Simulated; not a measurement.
# S_i (4-fold void) in CdS (F-43m), charge +1

Aim: the structure, spin and electronic states of S_i (4-fold void) in CdS (F-43m) with charge +1. The model is a cell of 54 host atoms with 1 S put in.

Program: an electronic-structure code. Level of theory: plane-wave PAW DFT, r2SCAN; relaxation and single points of a defect supercell at fixed charge in a uniform background. Results are calculated unless marked as measured.

### 1. Starting point

The cell holds 55 atoms: 27 Cd and 28 S. Its edges and angles: a = 12.471 Å, b = 12.471 Å, c = 12.471 Å, α = 60.0°, β = 60.0°, γ = 60.0°. It derives from CdS (space group F-43m). Nearest the centre at fractional (0.083, 0.750, 0.750): S55 at 0.00 Å, Cd17 at 2.55 Å, Cd13 at 2.55 Å, Cd5 at 2.55 Å, Cd35 at 2.55 Å, S52 at 2.94 Å, S48 at 2.94 Å, S54 at 2.94 Å. The cell carries charge +1.

Screening for the image-charge correction: ε∞ = 6.49, ε0 = 10.34, computed on the host (DFPT, PBEsol, on the r2SCAN cell), and a cell off the functional's own equilibrium shifts the ionic part.

The cell's shortest repeat is 12.5 Å.

Spin is on, and the cell's moment is fixed at 1 μB.

### 2. Relaxing the atoms, r2SCAN

Random displacements of about 0.05 Å break the site symmetry at the start, so that the relaxation can reach a distorted minimum if there is one. Forces are taken at one point at (¼, ¼, ¼). The cell holds 1 electron fewer than the neutral one, with a uniform background that keeps it neutral on the whole. The electron count is odd, so at least one spin is unpaired; this run locks the moment at 1 μB.

qp1_M1.relax/input.yaml reads:

```yaml
crystal:
  lattice:
    - [0.0, 8.81802939, 8.81802939]
    - [8.81802939, 0.0, 8.81802939]
    - [8.81802939, 8.81802939, 0.0]
  atoms:
    - { symbol: Cd, position: [0.0, 0.0, 0.0] }
    - { symbol: S, position: [0.25, 0.25, 0.25] }
    - { symbol: Cd, position: [0.0, 0.0, 0.33333333] }
    - { symbol: S, position: [0.25, 0.25, 0.58333333] }
    - { symbol: Cd, position: [0.0, 0.0, 0.66666667] }
    - { symbol: S, position: [0.25, 0.25, 0.91666667] }
    - { symbol: Cd, position: [0.0, 0.33333333, 0.0] }
    - { symbol: S, position: [0.25, 0.58333333, 0.25] }
    - { symbol: Cd, position: [0.0, 0.33333333, 0.33333333] }
    - { symbol: S, position: [0.25, 0.58333333, 0.58333333] }
    - { symbol: Cd, position: [0.0, 0.33333333, 0.66666667] }
    - { symbol: S, position: [0.25, 0.58333333, 0.91666667] }
    - { symbol: Cd, position: [0.0, 0.66666667, 0.0] }
    - { symbol: S, position: [0.25, 0.91666667, 0.25] }
    - { symbol: Cd, position: [0.0, 0.66666667, 0.33333333] }
    - { symbol: S, position: [0.25, 0.91666667, 0.58333333] }
    - { symbol: Cd, position: [0.0, 0.66666667, 0.66666667] }
    - { symbol: S, position: [0.25, 0.91666667, 0.91666667] }
    - { symbol: Cd, position: [0.33333333, 0.0, 0.0] }
    - { symbol: S, position: [0.58333333, 0.25, 0.25] }
    - { symbol: Cd, position: [0.33333333, 0.0, 0.33333333] }
    - { symbol: S, position: [0.58333333, 0.25, 0.58333333] }
    - { symbol: Cd, position: [0.33333333, 0.0, 0.66666667] }
    - { symbol: S, position: [0.58333333, 0.25, 0.91666667] }
    - { symbol: Cd, position: [0.33333333, 0.33333333, 0.0] }
    - { symbol: S, position: [0.58333333, 0.58333333, 0.25] }
    - { symbol: Cd, position: [0.33333333, 0.33333333, 0.33333333] }
    - { symbol: S, position: [0.58333333, 0.58333333, 0.58333333] }
    - { symbol: Cd, position: [0.33333333, 0.33333333, 0.66666667] }
    - { symbol: S, position: [0.58333333, 0.58333333, 0.91666667] }
    - { symbol: Cd, position: [0.33333333, 0.66666667, 0.0] }
    - { symbol: S, position: [0.58333333, 0.91666667, 0.25] }
    - { symbol: Cd, position: [0.33333333, 0.66666667, 0.33333333] }
    - { symbol: S, position: [0.58333333, 0.91666667, 0.58333333] }
    - { symbol: Cd, position: [0.33333333, 0.66666667, 0.66666667] }
    - { symbol: S, position: [0.58333333, 0.91666667, 0.91666667] }
    - { symbol: Cd, position: [0.66666667, 0.0, 0.0] }
    - { symbol: S, position: [0.91666667, 0.25, 0.25] }
    - { symbol: Cd, position: [0.66666667, 0.0, 0.33333333] }
    - { symbol: S, position: [0.91666667, 0.25, 0.58333333] }
    - { symbol: Cd, position: [0.66666667, 0.0, 0.66666667] }
    - { symbol: S, position: [0.91666667, 0.25, 0.91666667] }
    - { symbol: Cd, position: [0.66666667, 0.33333333, 0.0] }
    - { symbol: S, position: [0.91666667, 0.58333333, 0.25] }
    - { symbol: Cd, position: [0.66666667, 0.33333333, 0.33333333] }
    - { symbol: S, position: [0.91666667, 0.58333333, 0.58333333] }
    - { symbol: Cd, position: [0.66666667, 0.33333333, 0.66666667] }
    - { symbol: S, position: [0.91666667, 0.58333333, 0.91666667] }
    - { symbol: Cd, position: [0.66666667, 0.66666667, 0.0] }
    - { symbol: S, position: [0.91666667, 0.91666667, 0.25] }
    - { symbol: Cd, position: [0.66666667, 0.66666667, 0.33333333] }
    - { symbol: S, position: [0.91666667, 0.91666667, 0.58333333] }
    - { symbol: Cd, position: [0.66666667, 0.66666667, 0.66666667] }
    - { symbol: S, position: [0.91666667, 0.91666667, 0.91666667] }
    - { symbol: S, position: [0.083333, 0.75, 0.75] }
  host:
    repeats: [3, 3, 3]
    atoms:
      - { symbol: Cd, position: [0.0, 0.0, 0.0] }
      - { symbol: S, position: [0.75, 0.75, 0.75] }
total_charge: 1
basis:
  ecutwfc: 500
  xc_grid: 2
hamiltonian:
  xc: r2scan
  pseudopotentials: { kind: paw, paw: { folder: soft_1 } }
kpoints:
  mp_grid: { grid: [1, 1, 1], shift: [0.25, 0.25, 0.25] }
magnetization:
  spin_polarized: true
  initial_magnetization: 1
  spin_locking: { lock_magnetization: hard }
scf:
  occupations: { method: fixed }
  max_iter: 60
output:
  forces: true
  charged_corrections:
    epsilon: 6.49
    static_epsilon: 10.34
    defect_position: [0.083333, 0.75, 0.75]
relax:
  f_tol: 0.02
  max_steps: 80
  random_displacement: { amplitude: 0.05, seed: 8811 }
checkpoint:
  write: "../qp1_M1.relax.run"
  compress: false
  write_wavefunctions: true
  write_every: 100000
```

On the command line:

```sh
> dft run input.yaml --threads 6 --pin off --max-ram 37683MiB --backend cuda --events-out ev --progress --plain --runs-dir out
```

Numbers of over 12 decimals in the logs are rounded to 6 here.

The program printed:

```text
[... repeated set-up lines and file paths are left out, and long positions are rounded to six places ...]
Warning: This run holds its total moment fixed (magnetization.spin_locking.lock_magnetization: hard) and mixes its density by anderson or broyden (scf.mixing.algorithm, typed or taken by auto). [...]
Engine: dft, x86_64-unknown-linux-gnu
Pseudopotentials: kind: paw
Pseudopotential: Cd, paw, valence charge 20, recommended cutoff 500 eV (meta_gga), soft_1/Cd.paw
Pseudopotential: S, paw, valence charge 6, recommended cutoff 500 eV (meta_gga), soft_1/S.paw
Functional definition: r2SCAN
  parameter k0 = 0.174
  parameter k1 = 0.065
  parameter a1 = 4.9479
  exchange = r2scan_x(k0 = k0, k1 = k1, a1 = a1)
  correlation = r2scan_c
device memory: the entry about to start is reckoned to put 10.0 GiB on a device that reports 69.9 GiB free
GPU FFT provider: cuFFT
GPU libraries: cuBLAS 13.8.2, cuFFT 12.4.0, cuSOLVER 12.3.4
Crystal: 55 atoms, lattice volume = 1371.338 Å³
Basis set: ecut = 500 eV, 34717 PW (Γ), exchange–correlation on 192×192×192 points (8 copies of the dense FFT grid, shifted against one another)
Bands: 425, of which v1, the nominal top of the filled ones, is band 354 counted from 1 (353 counted from 0)
Symmetry: 1 space group operations
k-points: 1
Non-local potential: Cd, projectors of the file, l = 0: 3, l = 1: 2, l = 2: 2, l = 3: 1
Non-local potential: S, projectors of the file, l = 0: 2, l = 1: 2, l = 2: 1
PAW form: soft (Blöchl's): semilocal exchange-correlation on the pseudo side does not see the compensation charge
PAW frozen core: Cd, regenerated for the run's functional (the file was generated under x = pbe(κ = 0.804, μ = 0.219515), c = pbe(β = 0.066725))
PAW frozen core: S, regenerated for the run's functional (the file was generated under x = pbe(κ = 0.804, μ = 0.219515), c = pbe(β = 0.066725))
PAW one-centre angular grid: Cd, 590 points (default); XC on 160 Gauss nodes
PAW one-centre angular grid: S, 302 points (default); XC on 160 Gauss nodes
Initial density: superposition of atomic densities (chi_scale 0.1, normalization cell, long waves kept (reshape's long-wave potential 0.16 eV rms))
Starting moments: Σ|m| = 1 μB on 55 of 55 sites
Initial wavefunctions: pseudopotential atomic-orbital guess
GPU buffer pool allocated for 884736 grid points (all kernels)
GPU transforms: local potential: pruned to the plane-wave sphere, on 90×90×90; band sums: pruned to the plane-wave sphere, on 96×96×96
Functional: x = r2scan, c = r2scan; τ floored in thin density (d = 2e-4 eV/Å³)
iter 1 solved again at ethr=2.80e-3 eV; its pass at ethr=3.10e-3 eV (dr2=1.98e1 eV) is discarded
SCF iter   1: F=—  HF=-248651.210747 eV  |F-HF|=—  |Δ(HF+E_count)|=         —  Δρ=1.92e-2 (↑1.77e-2 ↓1.92e-2)  dr2=1.97e1  dr2_τ=1.10e-1  dr2_m=9.33e-2  M=1.000 μB ∫|m|=1.053 μB  β_m=1.20  ethr=2.80e-3  ⟨swp⟩=1.0  Hψ=3386  notcnv=0  defer=134
preconditioner: auto → Resta (q_TF=auto, 2.443 Å⁻¹)  ε∞=4.2  [insulator: Δε(μ)=0.087 eV  Ē_g=12.375 eV  n_scr=330 (ndim 8)  ℏωp=22.2 eV  f_vac=0.078  ε∞_Penn≈4.2]
spin=Collinear: Resta preconditioning applied to the charge; magnetization (m = ρ↑ − ρ↓) channel mixes plain (no charge-response kernel on spin).
SCF iter   2: F=—  HF=-248649.336005 eV  |F-HF|=—  |Δ(HF+E_count)|=    1.87e0  Δρ=1.18e-2 (↑1.18e-2 ↓1.17e-2)  dr2=7.26e0  dr2_τ=1.07e-1  dr2_m=2.52e-3  M=1.000 μB ∫|m|=1.189 μB  β_m=1.20  ethr=2.79e-3  ⟨swp⟩=3.0  Hψ=1219  notcnv=0  defer=139  κ⁻¹=1.0e0(r=1)
SCF iter   3: F=—  HF=-248649.286667 eV  |F-HF|=—  |Δ(HF+E_count)|=   4.93e-2  Δρ=5.96e-3 (↑5.32e-3 ↓5.96e-3)  dr2=1.43e0  dr2_τ=1.29e-2  dr2_m=3.69e-2  M=1.000 μB ∫|m|=1.871 μB  β_m=1.20  ethr=1.03e-3  ⟨swp⟩=3.5  Hψ=1547  notcnv=0  defer=139  κ⁻¹=4.9e-2(r=2)
SCF iter   4: F=—  HF=-248649.571592 eV  |F-HF|=—  |Δ(HF+E_count)|=   2.85e-1  Δρ=3.81e-3 (↑3.56e-3 ↓3.81e-3)  dr2=6.55e-1  dr2_τ=4.29e-3  dr2_m=7.74e-3  M=1.000 μB ∫|m|=2.493 μB  β_m=1.20  ethr=2.02e-4  ⟨swp⟩=3.0  Hψ=1213  notcnv=0  defer=139  κ⁻¹=2.9e-2(r=3)
SCF iter   5: F=—  HF=-248649.602802 eV  |F-HF|=—  |Δ(HF+E_count)|=   3.12e-2  Δρ=2.04e-3 (↑2.04e-3 ↓1.84e-3)  dr2=1.77e-1  dr2_τ=1.11e-3  dr2_m=4.82e-3  M=1.000 μB ∫|m|=2.683 μB  β_m=1.20  ethr=9.27e-5  ⟨swp⟩=3.0  Hψ=1933  notcnv=0  defer=139  κ⁻¹=1.1e-2(r=4)
SCF iter   6: F=—  HF=-248649.638652 eV  |F-HF|=—  |Δ(HF+E_count)|=   3.58e-2  Δρ=7.87e-4 (↑7.87e-4 ↓7.55e-4)  dr2=3.05e-2  dr2_τ=2.56e-4  dr2_m=8.88e-4  M=1.000 μB ∫|m|=2.589 μB  β_m=1.20  ethr=2.50e-5  ⟨swp⟩=3.0  Hψ=1213  notcnv=0  defer=139  κ⁻¹=2.3e-3(r=5)
SCF iter   7: F=—  HF=-248649.653759 eV  |F-HF|=—  |Δ(HF+E_count)|=   1.51e-2  Δρ=4.82e-4 (↑4.20e-4 ↓4.82e-4)  dr2=1.04e-2  dr2_τ=7.85e-5  dr2_m=2.16e-4  M=1.000 μB ∫|m|=2.562 μB  β_m=1.20  ethr=4.32e-6  ⟨swp⟩=3.0  Hψ=1458  notcnv=0  defer=139  κ⁻¹=3.7e-4(r=6)
SCF iter   8: F=—  HF=-248649.664482 eV  |F-HF|=—  |Δ(HF+E_count)|=   1.07e-2  Δρ=2.59e-4 (↑2.32e-4 ↓2.59e-4)  dr2=2.78e-3  dr2_τ=2.90e-5  dr2_m=6.08e-5  M=1.000 μB ∫|m|=2.552 μB  β_m=1.20  ethr=1.48e-6  ⟨swp⟩=3.0  Hψ=1704  notcnv=0  defer=139  κ⁻¹=1.2e-4(r=7)
SCF iter   9: F=—  HF=-248649.659681 eV  |F-HF|=—  |Δ(HF+E_count)|=   4.80e-3  Δρ=1.52e-4 (↑1.52e-4 ↓1.33e-4)  dr2=9.89e-4  dr2_τ=1.03e-5  dr2_m=1.17e-5  M=1.000 μB ∫|m|=2.542 μB  β_m=1.20  ethr=3.94e-7  ⟨swp⟩=3.0  Hψ=1346  notcnv=0  defer=135  κ⁻¹=3.2e-5(r=8)
SCF iter  10: F=—  HF=-248649.660023 eV  |F-HF|=—  |Δ(HF+E_count)|=   3.42e-4  Δρ=6.56e-5 (↑6.56e-5 ↓6.15e-5)  dr2=1.95e-4  dr2_τ=1.76e-6  dr2_m=1.16e-5  M=1.000 μB ∫|m|=2.540 μB  β_m=1.20  ethr=1.40e-7  ⟨swp⟩=3.0  Hψ=1618  notcnv=0  defer=139  κ⁻¹=1.7e-5(r=8)
SCF iter  11: F=—  HF=-248649.660092 eV  |F-HF|=—  |Δ(HF+E_count)|=   6.93e-5  Δρ=4.29e-5 (↑3.44e-5 ↓4.29e-5)  dr2=6.26e-5  dr2_τ=4.38e-7  dr2_m=5.11e-6  M=1.000 μB ∫|m|=2.545 μB  β_m=1.20  ethr=2.75e-8  ⟨swp⟩=3.0  Hψ=1537  notcnv=0  defer=139  κ⁻¹=4.8e-5(r=8)
SCF iter  12: F=—  HF=-248649.660136 eV  |F-HF|=—  |Δ(HF+E_count)|=   4.37e-5  Δρ=2.27e-5 (↑1.92e-5 ↓2.27e-5)  dr2=1.72e-5  dr2_τ=1.20e-7  dr2_m=1.95e-6  M=1.000 μB ∫|m|=2.546 μB  β_m=1.20  ethr=8.86e-9  ⟨swp⟩=3.0  Hψ=1697  notcnv=0  defer=139  κ⁻¹=2.2e-5(r=8)
SCF iter  13: F=—  HF=-248649.660150 eV  |F-HF|=—  |Δ(HF+E_count)|=   1.46e-5  Δρ=1.47e-5 (↑1.11e-5 ↓1.47e-5)  dr2=6.72e-6  dr2_τ=3.56e-8  dr2_m=4.07e-7  M=1.000 μB ∫|m|=2.546 μB  β_m=1.20  ethr=1.41e-9  ⟨swp⟩=5.0  Hψ=2709  notcnv=0  κ⁻¹=1.0e-5(r=8)
SCF iter  14: F=-248649.660149 eV  HF=-248649.660150 eV  |F-HF|=1.11e-6  |Δ(HF+E_count)|=   6.45e-7  Δρ=7.04e-6 (↑6.01e-6 ↓7.04e-6)  dr2=2.10e-6  dr2_τ=9.50e-9  dr2_m=3.05e-8  M=1.000 μB ∫|m|=2.546 μB  ethr=9.51e-10  ⟨swp⟩=4.0  Hψ=2547  notcnv=0
[...]
SCF iter   7: F=—  HF=-248652.587459 eV  |F-HF|=—  |Δ(HF+E_count)|=   2.76e-7  Δρ=4.81e-6 (↑4.28e-6 ↓4.81e-6)  dr2=1.12e-6  dr2_τ=5.78e-9  dr2_m=1.43e-8  M=1.000 μB ∫|m|=1.183 μB  β_m=1.20  ethr=4.32e-10  ⟨swp⟩=3.0  Hψ=1518  notcnv=0  defer=127  κ⁻¹=2.5e-5(r=6)
SCF iter   8: F=—  HF=-248652.587459 eV  |F-HF|=—  |Δ(HF+E_count)|=   1.10e-7  Δρ=2.69e-6 (↑2.69e-6 ↓1.82e-6)  dr2=2.76e-7  dr2_τ=1.29e-9  dr2_m=7.39e-9  M=1.000 μB ∫|m|=1.183 μB  β_m=1.20  ethr=1.59e-10  ⟨swp⟩=3.0  Hψ=1380  notcnv=0  defer=127  κ⁻¹=9.1e-6(r=7)
SCF iter   9: F=—  HF=-248652.587459 eV  |F-HF|=—  |Δ(HF+E_count)|=   6.51e-8  Δρ=1.52e-6 (↑1.01e-6 ↓1.52e-6)  dr2=4.73e-8  dr2_τ=6.12e-10  dr2_m=8.18e-9  M=1.000 μB ∫|m|=1.183 μB  β_m=1.20  ethr=1.41e-11  ⟨swp⟩=4.5  Hψ=2546  notcnv=0  κ⁻¹=2.9e-6(r=8)
SCF iter  10: F=—  HF=-248652.587459 eV  |F-HF|=—  |Δ(HF+E_count)|=   3.65e-8  Δρ=1.47e-6 (↑7.84e-7 ↓1.47e-6)  dr2=4.44e-8  dr2_τ=2.78e-10  dr2_m=4.04e-9  M=1.000 μB ∫|m|=1.183 μB  β_m=1.20  ethr=6.70e-12  ⟨swp⟩=4.0  Hψ=2487  notcnv=0  κ⁻¹=1.4e-5(r=8)
SCF iter  11: F=—  HF=-248652.587459 eV  |F-HF|=—  |Δ(HF+E_count)|=   1.75e-8  Δρ=8.84e-7 (↑6.45e-7 ↓8.84e-7)  dr2=2.12e-8  dr2_τ=1.61e-10  dr2_m=9.15e-10  M=1.000 μB ∫|m|=1.183 μB  β_m=1.20  ethr=6.28e-12  ⟨swp⟩=4.0  Hψ=2302  notcnv=0  κ⁻¹=8.7e-6(r=8)
SCF iter  12: F=-248652.587459 eV  HF=-248652.587459 eV  |F-HF|=1.69e-9  |Δ(HF+E_count)|=   8.53e-9  Δρ=4.33e-7 (↑3.44e-7 ↓4.33e-7)  dr2=4.75e-9  dr2_τ=3.95e-11  dr2_m=4.96e-10  M=1.000 μB ∫|m|=1.183 μB  ethr=2.99e-12  ⟨swp⟩=4.0  Hψ=2463  notcnv=0
SCF 24 converged in 12 iterations: F = -248652.587459 eV  dr2 = 4.75e-9
relax step  24: F+E_penalty+E_count = -248652.58745874 eV  Δ(F+E_penalty+E_count) = -1.981e-4 eV  max|allowed force component| = 1.206e-2 eV/Å  Δτ_max = 0.0131 Å  (12 SCF iters, accepted)
NSCF: frozen V_eff on 1 k-points
the band table was solved once a step of the walk had ended and its energy, with any forces and stress, was formed, with the checks that follow a solve (4514 applications of the Hamiltonian). They found nothing against the state; [...]
iter 1 solved again at ethr=1.00e-12 eV; its pass at ethr=3.10e-3 eV (dr2=4.78e-9 eV) is discarded
SCF iter   1: F=—  HF=-248652.587459 eV  |F-HF|=—  |Δ(HF+E_count)|=         —  Δρ=4.32e-7 (↑3.44e-7 ↓4.32e-7)  dr2=4.75e-9  dr2_τ=3.94e-11  dr2_m=4.94e-10  M=1.000 μB ∫|m|=1.183 μB  β_m=1.20  ethr=1.00e-12  ⟨swp⟩=2.0  Hψ=3067  notcnv=0
SCF iter   2: F=-248652.587459 eV  HF=-248652.587459 eV  |F-HF|=5.24e-10  |Δ(HF+E_count)|=  1.75e-10  Δρ=4.12e-7 (↑2.43e-7 ↓4.12e-7)  dr2=4.08e-9  dr2_τ=2.16e-11  dr2_m=2.48e-10  M=1.000 μB ∫|m|=1.183 μB  ethr=1.00e-12  ⟨swp⟩=3.0  Hψ=2000  notcnv=0
SCF 25 converged in 2 iterations: F = -248652.587459 eV  dr2 = 4.08e-9
NSCF: frozen V_eff on 1 k-points
the band table was solved once a step of the walk had ended and its energy, with any forces and stress, was formed, with the checks that follow a solve (3296 applications of the Hamiltonian). They found nothing against the state; [...]
SCF converged after 2 iterations
Stability not checked: this state was not tested for a lower state beside it, because the mixer in use, unlike msr1, does not test its closes by its own steps (another_mixer; see scf.mixing.algorithm and scf.lower_state_search)
Magnetization: 1.0000 μB (354.0000 up, 353.0000 down)
Absolute magnetization: 1.1823 μB (∫|ρ↑−ρ↓|, with the PAW one-centre terms)
Spin contamination: 0.0066 ħ² per cell (⟨S²⟩ above its minimum at these occupations)
Per-site moments (μB) at R_I (Å): [(8.78131471445578e-5, 1.045141), (0.00180965, 1.016688), (7.008040655286972e-6, 1.038047), [... 52 left out ...]
Free energy (F): -248652.587459 eV
Harris-Foulkes:  -248652.587459 eV  (|F-HF|=5.24e-10)
Internal energy: -248652.587459 eV  (E = F + TS)
E sigma→0 (E₀):  -248652.587459 eV
Fermi energy:    6.477088 (↑ 6.440820, ↓ 6.477088) eV
--- Per-component energies (eV) ---
  E_band       = -14496.809507
  E_kinetic    = 14841.202355
  E_local      = -110082.568822  (includes V_loc(G=0)·N_el)
  E_nonlocal   = 4240.925325
  E_hartree    = 50120.071332
  E_xc         = -6354.031174
  E_vxc        = -8329.396776  (∫ρ·V_xc dr)
  E_paw        = -128566.658048  (= ΣΔE_a)
  E_vpaw       = -15925.705570  (= ΣTr[D̂ρ^β])
  E_aug_tail   = 0.000360  (compensation charges beyond the density's cutoff)
  E_vtau       = 518.590592  (kinetic-family band-sum trace: ∫τ·v_τ [+ j·A + Jᵃ·Aᵃ] dr)
  E_ewald      = -72833.206671
  E_core_change = -18.322116  (= ΣΔE_core)
  E_smearing   = -0.000000  (= −TS)
  E_closure    = 0.000000  (closes the sum)
  E_deformation_potential = 12.652269  (in the stress; not in F)
  Σ components = -248652.587459   (vs F -248652.587459, Δ=0.00e0)
--- Forces (eV/Å), atoms counted from 1 ---
  atom   1  Cd    -0.00037147    -0.00007288    -0.00228497
  atom   2  S     -0.00303745    -0.00235042    -0.00095466
  [... 2 atoms left out ...]
  atom   5  Cd    -0.00018591    -0.00020709     0.00107853
  [... 4 atoms left out ...]
  atom  10  S     -0.00220548    -0.00333128    -0.00597319
  [... 1 atom left out ...]
  atom  12  S     -0.00289045     0.00067438     0.00021460
  atom  13  Cd     0.00106610     0.00497965     0.00114331
  [... 3 atoms left out ...]
  atom  17  Cd     0.00032134    -0.00185945     0.00106203
  [... 17 atoms left out ...]
  atom  35  Cd     0.00329138     0.00587380    -0.00366935
  [... 12 atoms left out ...]
  atom  48  S      0.00084267    -0.00236274     0.00124179
  [... 3 atoms left out ...]
  atom  52  S      0.00365998     0.00002308     0.00176395
  [... 1 atom left out ...]
  atom  54  S      0.00366179     0.00221838    -0.00744943
  atom  55  S      0.00520134    -0.00989692     0.00590230
  max |Σ_I F_I| component: 3.26e-3 eV/Å
--- Charged-cell corrections in eV (Makov–Payne, q = +1.000 e, ε = 10.340) ---
  F (periodic)     = -248652.587459  (uncorrected; the corrections below are reported, never added to it)
  E_corr1          = +0.181020  (monopole, q²α_M/2εL)
  F Makov-Payne    = -248652.406439  (F + E_corr1; no measured alignment; for a localised charge, not one spread in a band: unchecked)
  no potential alignment in this run, which stands beside a crystal: run the host's input off dft write-host-input, and read the two finished runs by dft place-levels (neither reads a slab, a wire or a sheet, whose cell leaves a vacuum)
--- Band table (eV) ---
  k-point 0 ↑: bands = ["-97.9353", "-97.8361", "-97.7222", "-97.7206", [... 417 left out ...] "14.1027", "14.1166", "14.2014", "14.2251"]
  k-point 0 ↓: bands = ["-97.9206", "-97.8273", "-97.7147", "-97.7138", [... 417 left out ...] "14.1097", "14.1279", "14.2057", "14.2350"]
--- Relaxed structure (24 steps of the walk, 22 accepted, 0 SCFs on fresh bases) ---
  F+E_penalty+E_count = -248652.58745874 eV   max|allowed force component| = 1.206e-2 eV/Å
  atoms:
    - { symbol: Cd, position: [-0.006059, -0.001998, 0.003184] }
    - { symbol: S, position: [0.240361, 0.257370, 0.251432] }
    [... 2 atoms left out ...]
    - { symbol: Cd, position: [-0.042198, 0.016452, 0.674082] }
    [... 4 atoms left out ...]
    - { symbol: S, position: [0.245410, 0.582781, 0.586797] }
    [... 1 atom left out ...]
    - { symbol: S, position: [0.245270, 0.573646, 0.930593] }
    - { symbol: Cd, position: [-0.005524, 0.662651, 0.003976] }
    [... 3 atoms left out ...]
    - { symbol: Cd, position: [-0.005268, 0.663033, 0.672726] }
    [... 17 atoms left out ...]
    - { symbol: Cd, position: [0.343219, 0.625096, 0.687745] }
    [... 12 atoms left out ...]
    - { symbol: S, position: [0.912265, 0.580421, 0.920895] }
    [... 3 atoms left out ...]
    - { symbol: S, position: [0.911920, 0.913460, 0.582623] }
    [... 1 atom left out ...]
    - { symbol: S, position: [0.910689, 0.912871, 0.922540] }
    - { symbol: S, position: [0.189971, 0.888776, 0.689203] }
```

It took 61 s on 1 × NVIDIA H100 80GB HBM3 with 6 threads of AMD EPYC 7R13 (Zen 3), shared host; peak memory 3.4 GiB.

(Continued in part 2 of 2.)

[Logs are printed without paths, hosts, clocks, repeated set-up lines and the standing remarks that a program may print on its own settings, such as how far it seeks lower states.]

[Hosts, paths, dates, database ids (printed as entryN), source tags and the programs' standing remarks are cut or masked in the printed files.]

[A defect's name tells the site on which it was built; relaxed atoms can leave that site.]

[For some hosts the program warned that the k-mesh of the response run may be too coarse for force constants and the static dielectric constant; such warnings are not shown here.]
